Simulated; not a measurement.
Entries from a set of simulations; values are calculated unless marked as measured.

```cif
data_ti5s8
_symmetry_space_group_name_H-M 'C2/m'
_symmetry_Int_Tables_number 12
_cell_length_a 11.5428
_cell_length_b 6.8826
_cell_length_c 8.2365
_cell_angle_alpha 90.000
_cell_angle_beta 133.835
_cell_angle_gamma 90.000
_cell_volume 472.00
loop_
_atom_site_label
_atom_site_type_symbol
_atom_site_symmetry_multiplicity
_atom_site_Wyckoff_symbol
_atom_site_fract_x
_atom_site_fract_y
_atom_site_fract_z
_atom_site_occupancy
Ti1 Ti 4 h 0.50000 0.76445 0.50000 1
Ti2 Ti 4 i 0.25596 0.00000 0.01045 1
Ti3 Ti 2 a 0.00000 0.00000 0.00000 1
S1 S 4 i 0.54131 0.00000 0.33283 1
S2 S 8 j 0.70817 0.74916 0.16963 1
S3 S 4 i 0.53529 0.50000 0.33037 1
_calc_subject 'The energy per atom of Ti5S8 (C2/m)'
_calc_method 'plane-wave PAW DFT, r2SCAN; relaxation of a reference phase for chemical potentials; PAW set soft_1'
_calc_program 'unnamed code'
_calc_settings 'cutoff 500 eV, 7×7×7 k-mesh, smearing width 0.05 eV, PAW set soft 1'
_calc_cost '1 run, 1.9 min in all on 4 threads of Intel Xeon Platinum 8488C (Sapphire Rapids), shared host (the runs of this entry)'
_calc_formation_energy_from_ti_hcp_and_s_pnnm '-1.617 eV/atom'
_calc_volume_per_atom_start_and_end '18.15 and 18.15 Å³'
_calc_cell_vectors_at_the_end_lengths '6.720, 6.720, 8.236 Å'
```

[Logs are printed without paths, hosts, clocks, repeated set-up lines and the standing remarks that a program may print on its own settings, such as how far it seeks lower states.]

[Hosts, paths, dates, database ids (printed as entryN), source tags and the programs' standing remarks are cut or masked in the printed files.]
